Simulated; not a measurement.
**GaAs (F-43m): from the cell to its phonons**

Wanted: phonon frequencies of GaAs (F-43m) and what follows from them.

Program: an electronic-structure code. Level of theory: DFT PBE, scalar-relativistic, plane waves, PAW. Results are calculated unless marked as measured.

The experiments to compare with:

For GaAs, zincblende (commercial semi-insulating (001) wafer, relaxed), “Investigation of Radiation Effect on Structural and Optical Properties of GaAs under High-Energy Electron Irradiation” (2022, pmc:9457441) gives, by high-resolution XRD, reciprocal space mapping: lattice constant a (cubic a from (004) reciprocal space maps; peak position was aligned …) 5.653 Å [Peak position aligned to 66.049 deg for all samples, so the value is effectively fixed by …].

“Evidence of valence band perturbations in GaAsN/GaAs(001): A combined variable-angle spectroscopic ellipsometry and modulated photoreflectance investigation” (2008, arxiv:0805.2212) reports for GaAs, zincblende, by modulated photoreflectance, low-field lineshape fit (semi-insulating GaAs(001) reference substrate, 300 K): band gap (direct gap E0 at Gamma from PR) 1.418 ± 0.005 eV.

## Step 1: Starting point

Symmetry: F-43m, No. 216, cubic system. Conventional cell: a = 5.654 Å, b = 5.654 Å, c = 5.654 Å, α = 90.00°, β = 90.00°, γ = 90.00°. Nearest to Ga lie 4 As at 2.45 Å. Nearest to As lie 4 Ga at 2.45 Å. Farther neighbours are not listed.

## Step 2: Bringing the structure to rest

The cell and atoms are relaxed, since residual forces and stress would shift the frequencies.

input.yaml

```yaml
crystal:
  lattice:
    - [0.0, 2.82685, 2.82685]
    - [2.82685, 0.0, 2.82685]
    - [2.82685, 2.82685, 0.0]
  atoms:
    - { symbol: Ga, position: [0.0, 0.0, 0.0] }
    - { symbol: As, position: [0.25, 0.25, 0.25] }
kpoints:
  mp_grid: { grid: [10, 10, 10] }
hamiltonian:
  xc: pbe
scf:
  occupations: { method: gaussian, width: 0.02 }
output:
  forces: true
  stress: true
  eigenvalues: true
relax:
  adjacent_minimum: "off"
  f_tol: 0.005
  max_steps: 80
  cell: { stress_tol: 0.05 }
```

Run with:

```sh
dft run input.yaml --threads 4 --pin off --max-ram 8192MiB --backend cpu --events-out ev --progress --plain --runs-dir out
```

Numbers of over 12 decimals in the logs are rounded to 6 here.

Log:

```text
Engine: dft, x86_64-unknown-linux-gnu
Pseudopotentials: kind: paw
Pseudopotential: Ga, paw, valence charge 13, recommended cutoff 420 eV (normal), Ga.paw
Pseudopotential: As, paw, valence charge 15, recommended cutoff 420 eV (normal), As.paw
Functional definition: PBE
  parameter kappa = 0.804
  parameter beta = 0.066725
  exchange = pbe_x(kappa = kappa, mu = beta*pi^2/3)
  correlation = pbe_c(beta = beta)
Crystal: 2 atoms, lattice volume = 45.179 Å³
Basis set: ecut = 420 eV, 893 PW (Γ), exchange–correlation on 54×54×54 points (8 copies of the dense FFT grid, shifted against one another)
Bands: 18, of which v1, the nominal top of the filled ones, is band 14 counted from 1 (13 counted from 0)
Symmetry: 24 space group operations
Space group: F-43m (ITA 216), of the structure as read, at distance tolerance 3.6e-5 Å
k-points: 47 of 1000 (time reversal used)
Non-local potential: Ga, projectors of the file, l = 0: 2, l = 1: 2, l = 2: 3, l = 3: 1
Non-local potential: As, projectors of the file, l = 0: 2, l = 1: 2, l = 2: 3, l = 3: 1
PAW form: soft (Blöchl's): semilocal exchange-correlation on the pseudo side does not see the compensation charge
PAW one-centre angular grid: Ga, 590 points (default); XC on 64 Gauss nodes
PAW one-centre angular grid: As, 590 points (default); XC on 64 Gauss nodes
Initial density: superposition of atomic densities (neutral atoms: chi_scale 0, normalization atom), corrected by the library's trained network
Initial wavefunctions: pseudopotential atomic-orbital guess
Functional: x = pbe(κ = 0.804, μ = 0.219515), c = pbe(β = 0.066725)
SCF iter   1: F=—  HF=-8639.838777 eV  |F-HF|=—  |Δ(HF+E_count)|=         —  Δρ=1.86e-3  dr2=2.63e-3  ethr=1.77e-3  ⟨swp⟩=6.0  Hψ=3977  notcnv=0
preconditioner: auto → none  [insulator: Δε(μ)=0.507 eV  Ē_g=15.488 eV  σ=0.020 eV  W_gap=1.00  n_scr=14 (ndim 8)  ℏωp=23.4 eV  f_vac=0.086  D(μ)=0.00/eV (n_scr^D=0)  ε∞_Penn≈3.3]
SCF iter   2: F=—  HF=-8639.837847 eV  |F-HF|=—  |Δ(HF+E_count)|=   9.30e-4  Δρ=8.90e-4  dr2=3.10e-4  ethr=9.38e-6  ⟨swp⟩=2.0  Hψ=1833  notcnv=0
SCF iter   3: F=—  HF=-8639.837772 eV  |F-HF|=—  |Δ(HF+E_count)|=   7.49e-5  Δρ=2.72e-4  dr2=3.91e-5  ethr=1.11e-6  ⟨swp⟩=2.0  Hψ=1375  notcnv=0
SCF iter   4: F=—  HF=-8639.837786 eV  |F-HF|=—  |Δ(HF+E_count)|=   1.40e-5  Δρ=1.41e-4  dr2=1.20e-5  ethr=1.40e-7  ⟨swp⟩=2.0  Hψ=1206  notcnv=0
SCF iter   5: F=—  HF=-8639.837794 eV  |F-HF|=—  |Δ(HF+E_count)|=   7.40e-6  Δρ=3.92e-5  dr2=7.48e-7  ethr=4.27e-8  ⟨swp⟩=2.0  Hψ=1034  notcnv=0
SCF iter   6: F=-8639.837794 eV  HF=-8639.837794 eV  |F-HF|=3.49e-9  |Δ(HF+E_count)|=   5.10e-7  Δρ=6.11e-6  dr2=2.31e-8  ethr=3.57e-10  ⟨swp⟩=5.5  Hψ=3855  notcnv=0
SCF 1 converged in 6 iterations: F = -8639.837794 eV  dr2 = 2.31e-8
  greatest PAW one-centre occupation: 0.999 electrons in one spin orbital (limit 2), on the As atom at site 1 (counted from 0), in its partial waves of l = 2
relax step   1: F+E_penalty+E_count = -8639.83779404 eV  Δ(F+E_penalty+E_count) = +0.000e0 eV  max|allowed force component| = 1.110e-16 eV/Å  Δτ_max = 0.0000 Å  P = +3.285 GPa  Ω = 45.179 Å³  (6 SCF iters, dr2 threshold 1.00e-7 eV, accepted)
Crystal: 2 atoms, lattice volume = 46.944 Å³
Basis set: ecut = 420 eV, 941 PW (Γ), exchange–correlation on 54×54×54 points (8 copies of the dense FFT grid, shifted against one another)
Initial density: handed on by an earlier stage of this run
Initial wavefunctions: those handed on with the density
iter 1 solved again at ethr=4.19e-6 eV; its pass at ethr=3.10e-3 eV (dr2=1.17e-3 eV) is discarded
SCF iter   1: F=—  HF=-8639.858277 eV  |F-HF|=—  |Δ(HF+E_count)|=         —  Δρ=1.42e-3  dr2=1.18e-3  ethr=4.19e-6  ⟨swp⟩=2.1  Hψ=5467  notcnv=0
preconditioner: auto → none  [insulator: Δε(μ)=0.235 eV  Ē_g=15.287 eV  σ=0.020 eV  W_gap=1.00  n_scr=14 (ndim 8)  ℏωp=23.0 eV  f_vac=0.101  D(μ)=0.00/eV (n_scr^D=0)  ε∞_Penn≈3.3]
SCF iter   2: F=—  HF=-8639.858295 eV  |F-HF|=—  |Δ(HF+E_count)|=   1.82e-5  Δρ=6.78e-4  dr2=2.26e-4  ethr=4.19e-6  ⟨swp⟩=1.6  Hψ=909  notcnv=0
SCF iter   3: F=—  HF=-8639.858365 eV  |F-HF|=—  |Δ(HF+E_count)|=   6.98e-5  Δρ=1.23e-4  dr2=1.07e-5  ethr=8.08e-7  ⟨swp⟩=2.4  Hψ=1151  notcnv=0
SCF iter   4: F=—  HF=-8639.858365 eV  |F-HF|=—  |Δ(HF+E_count)|=   2.64e-7  Δρ=4.98e-5  dr2=7.16e-7  ethr=3.82e-8  ⟨swp⟩=2.0  Hψ=1504  notcnv=0
SCF iter   5: F=—  HF=-8639.858366 eV  |F-HF|=—  |Δ(HF+E_count)|=   8.25e-7  Δρ=2.06e-5  dr2=1.55e-7  ethr=7.14e-10  ⟨swp⟩=6.6  Hψ=4322  notcnv=0
SCF iter   6: F=-8639.858366 eV  HF=-8639.858366 eV  |F-HF|=2.50e-9  |Δ(HF+E_count)|=   7.74e-8  Δρ=3.46e-6  dr2=8.48e-9  ethr=5.53e-10  ⟨swp⟩=5.3  Hψ=3612  notcnv=0
SCF 2 converged in 6 iterations: F = -8639.858366 eV  dr2 = 8.48e-9
relax step   2: F+E_penalty+E_count = -8639.85836574 eV  Δ(F+E_penalty+E_count) = -2.057e-2 eV  max|allowed force component| = 2.935e-17 eV/Å  Δτ_max = 0.0000 Å  P = +0.612 GPa  Ω = 46.944 Å³  energy of the carried Pulay correction = -3.707e-4 eV  (6 SCF iters, dr2 threshold 2.00e-7 eV, accepted)
Crystal: 2 atoms, lattice volume = 47.367 Å³
iter 1 solved again at ethr=2.63e-7 eV; its pass at ethr=3.10e-3 eV (dr2=7.37e-5 eV) is discarded
SCF iter   1: F=—  HF=-8639.859144 eV  |F-HF|=—  |Δ(HF+E_count)|=         —  Δρ=3.25e-4  dr2=6.26e-5  ethr=2.63e-7  ⟨swp⟩=2.1  Hψ=4935  notcnv=0
preconditioner: auto → none  [insulator: Δε(μ)=0.168 eV  Ē_g=15.251 eV  σ=0.020 eV  W_gap=1.00  n_scr=14 (ndim 8)  ℏωp=22.9 eV  f_vac=0.097  D(μ)=0.00/eV (n_scr^D=0)  ε∞_Penn≈3.3]
SCF iter   2: F=—  HF=-8639.859144 eV  |F-HF|=—  |Δ(HF+E_count)|=   1.05e-7  Δρ=1.55e-4  dr2=1.17e-5  ethr=2.24e-7  ⟨swp⟩=2.0  Hψ=977  notcnv=0
SCF iter   3: F=—  HF=-8639.859148 eV  |F-HF|=—  |Δ(HF+E_count)|=   3.44e-6  Δρ=2.97e-5  dr2=5.79e-7  ethr=4.19e-8  ⟨swp⟩=3.0  Hψ=1533  notcnv=0
SCF iter   4: F=-8639.859148 eV  HF=-8639.859148 eV  |F-HF|=3.09e-8  |Δ(HF+E_count)|=   1.33e-7  Δρ=1.06e-5  dr2=3.18e-8  ethr=7.14e-10  ⟨swp⟩=5.9  Hψ=4075  notcnv=0
SCF 3 converged in 4 iterations: F = -8639.859148 eV  dr2 = 3.18e-8
relax step   3: F+E_penalty+E_count = -8639.85914766 eV  Δ(F+E_penalty+E_count) = -7.819e-4 eV  max|allowed force component| = 4.705e-17 eV/Å  Δτ_max = 0.0000 Å  P = +0.050 GPa  Ω = 47.367 Å³  energy of the carried Pulay correction = -4.576e-4 eV  (4 SCF iters, dr2 threshold 2.00e-7 eV, accepted)
[...]
relax step   4: F+E_penalty+E_count = -8639.85960861 eV  Δ(F+E_penalty+E_count) = -4.609e-4 eV  max|allowed force component| = 4.684e-17 eV/Å  Δτ_max = 0.0000 Å  P = +0.051 GPa  Ω = 47.367 Å³  stress off target by 5.08e-2 GPa  SCF on the basis re-selected at this cell (its energy is not comparable with the rows above)  (7 SCF iters)
[...]
relax step   5: F+E_penalty+E_count = -8639.85960713 eV  Δ(F+E_penalty+E_count) = +1.483e-6 eV  max|allowed force component| = 2.486e-17 eV/Å  Δτ_max = 0.0000 Å  P = +0.001 GPa  Ω = 47.406 Å³  energy of the carried Pulay correction = -7.726e-6 eV  (3 SCF iters, dr2 threshold 6.46e-9 eV, accepted)
iter 1 solved again at ethr=2.52e-7 eV; its pass at ethr=3.10e-3 eV (dr2=7.05e-5 eV) is discarded
SCF iter   1: F=—  HF=-8639.859609 eV  |F-HF|=—  |Δ(HF+E_count)|=         —  Δρ=3.24e-6  dr2=5.54e-9  ethr=2.52e-7  ⟨swp⟩=3.0  Hψ=5959  notcnv=0
eigensolver tolerance schedule: the retry pair's looser diagonalisation over-reported the residual by 12714.26 of it (diagonalisation noise at an unbounded share of the residual, at the tolerance the schedule requests for it); recorded, not acted on — ethr = c·dr2/N_el stays at c = 1.0e-1
preconditioner: auto → none  [insulator: Δε(μ)=0.162 eV  Ē_g=15.250 eV  σ=0.020 eV  W_gap=1.00  n_scr=14 (ndim 8)  ℏωp=22.9 eV  f_vac=0.094  D(μ)=0.00/eV (n_scr^D=0)  ε∞_Penn≈3.3]
SCF iter   2: F=—  HF=-8639.859607 eV  |F-HF|=—  |Δ(HF+E_count)|=   1.09e-6  Δρ=1.59e-6  dr2=7.27e-10  ethr=1.98e-11  ⟨swp⟩=2.3  Hψ=1525  notcnv=0
SCF iter   3: F=—  HF=-8639.859607 eV  |F-HF|=—  |Δ(HF+E_count)|=  2.27e-10  Δρ=6.80e-7  dr2=1.58e-10  ethr=2.60e-12  ⟨swp⟩=2.0  Hψ=1215  notcnv=0
SCF iter   4: F=—  HF=-8639.859607 eV  |F-HF|=—  |Δ(HF+E_count)|=  2.24e-10  Δρ=3.01e-7  dr2=5.25e-11  ethr=1.00e-12  ⟨swp⟩=2.0  Hψ=1266  notcnv=0
SCF iter   5: F=-8639.859607 eV  HF=-8639.859607 eV  |F-HF|=5.46e-12  |Δ(HF+E_count)|=  5.46e-12  Δρ=3.62e-8  dr2=6.76e-13  ethr=1.00e-12  ⟨swp⟩=5.0  Hψ=3565  notcnv=0
SCF 6 converged in 5 iterations: F = -8639.859607 eV  dr2 = 6.76e-13
relax step   6: F+E_penalty+E_count = -8639.85960742 eV  Δ(F+E_penalty+E_count) = -2.878e-7 eV  max|allowed force component| = 3.412e-17 eV/Å  Δτ_max = 0.0000 Å  P = +0.001 GPa  Ω = 47.406 Å³  stress off target by 1.28e-3 GPa  SCF on the basis re-selected at this cell (its energy is not comparable with the rows above)  (5 SCF iters)
basis re-selected at this cell: Δ(F+E_penalty+E_count) = -2.878e-7 eV, ΔP = +0.000 GPa vs the last step (what re-selecting the basis moved, of the pressure what is left beyond the Pulay correction that the steps carried, after the strain that the cell walked since its last selection, with what the two solves' SCF thresholds leave and, on support functions, any second-order correction that the steps lacked; it is no m [...]
SCF converged after 5 iterations
Free energy (F): -8639.859607 eV
Harris-Foulkes:  -8639.859607 eV  (|F-HF|=5.46e-12)
Internal energy: -8639.859607 eV  (E = F + TS)
E sigma→0 (E₀):  -8639.859607 eV
Fermi energy:    7.626297 eV
--- Per-component energies (eV) ---
  E_band       = -327.380400
  E_kinetic    = 218.187756
  E_local      = -3985.150224  (includes V_loc(G=0)·N_el)
  E_nonlocal   = -245.767365
  E_hartree    = 2000.923166
  E_xc         = -147.832982
  E_vxc        = -136.628897  (∫ρ·V_xc dr)
  E_paw        = -3824.421669  (= ΣΔE_a)
  E_vpaw       = -179.867951  (= ΣTr[D̂ρ^β])
  E_aug_tail   = -0.000108  (compensation charges beyond the density's cutoff)
  E_ewald      = -2655.798180
  E_smearing   = -0.000000  (= −TS)
  E_closure    = -0.000000  (closes the sum)
  Σ components = -8639.859607   (vs F -8639.859607, Δ=0.00e0)
--- Forces (eV/Å), atoms counted from 1 ---
  atom   1  Ga     0.00000000     0.00000000    -0.00000000
  atom   2  As    -0.00000000     0.00000000    -0.00000000
  max |Σ_I F_I| component: 6.78e-17 eV/Å
--- Stress (GPa, compression-positive) ---
        0.001277       0.000000       0.000000
        0.000000       0.001277       0.000000
        0.000000       0.000000       0.001277
  P = ⅓ Tr σ = 0.0013 GPa (0.013 kbar)
--- Band table (eV; the first three rows and the last of 47) ---
  k-point 0: bands = [... 10 lower, -4.8485, 7.5442, 7.5442, 7.5442, 7.7058, 11.2698, 11.2698, 11.2698]
  k-point 1: bands = [... 10 lower, -4.7392, 5.9791, 7.3977, 7.3977, 8.7811, 11.4769, 11.4905, 11.4905]
  k-point 2: bands = [... 10 lower, -4.4253, 4.2904, 7.0784, 7.0784, 8.9539, 11.9293, 11.9293, 12.5233]
  k-point 46: bands = [... 10 lower, -2.5121, 1.1018, 4.3012, 4.4744, 11.4414, 11.4470, 13.6959, 14.1343]
--- Relaxed structure (4 steps of the walk, 4 accepted, 2 SCFs on fresh bases) ---
  F+E_penalty+E_count = -8639.85960742 eV   max|allowed force component| = 3.412e-17 eV/Å   (the final SCF, on the basis selected at the relaxed cell)
  cell:  # Å, volume = 47.4057 Å³
    - [0, 2.872545, 2.872545]
    - [2.872545, 0, 2.872545]
    - [2.872545, 2.872545, 0]
  atoms:
    - { symbol: Ga, position: [0, 0, 0] }
    - { symbol: As, position: [0.25, 0.25, 0.25] }
```

Wall time 2.3 s (4 threads of AMD EPYC 9B45 (Zen 5), shared host); peak memory 0.48 GiB.

Relaxation path:

```
step  energy less that of the first step (eV)  largest force component (eV/Å)  pressure (GPa)  volume (Å³)
   1                                   0.0000                          0.0000            3.29        45.18
   2                                  -0.0206                          0.0000            0.61        46.94
   3                                  -0.0214                          0.0000            0.05        47.37
  4*                                  -0.0218                          0.0000            0.05        47.37
   5                                  -0.0218                          0.0000            0.00        47.41
  6*                                  -0.0218                          0.0000            0.00        47.41
```

Relaxation steps marked * repeat the geometry before them on a plane-wave basis chosen anew for their cell, so energy and pressure can jump there.

The run keeps the 24 symmetry operations that it works with, so distortions that break them were not tested.

```
conventional cell, symmetrised  before  after  change
                         a (Å)   5.654  5.745  +1.6 %
                         b (Å)   5.654  5.745  +1.6 %
                         c (Å)   5.654  5.745  +1.6 %
              volume (Å³/atom)   22.59  23.70  +4.9 %
```

The relaxed structure:

```cif
data_structure
_symmetry_space_group_name_H-M 'P 1'
_symmetry_Int_Tables_number 1
_cell_length_a 4.0624
_cell_length_b 4.0624
_cell_length_c 4.0624
_cell_angle_alpha 60.000
_cell_angle_beta 60.000
_cell_angle_gamma 60.000
_cell_volume 47.41
loop_
_atom_site_label
_atom_site_type_symbol
_atom_site_fract_x
_atom_site_fract_y
_atom_site_fract_z
_atom_site_occupancy
Ga1 Ga 0.00000 0.00000 0.00000 1
As2 As 0.25000 0.25000 0.25000 1
```

Numbers from this step:

| Property | Result |
| --- | --- |
| pressure | 0.001277 GPa |
| gap on the k-mesh | 0.1616 eV |
| volume per atom | 23.70 Å³ |
| direct gap on mesh | 0.1616 eV |

In this step the volume went from 22.59 to 23.70 Å³/atom.

[end of part 1 of 2]

[Logs are printed without paths, hosts, clocks, repeated set-up lines and the standing remarks that a program may print on its own settings, such as how far it seeks lower states.]

[Hosts, paths, dates, database ids (printed as entryN), source tags and the programs' standing remarks are cut or masked in the printed files.]
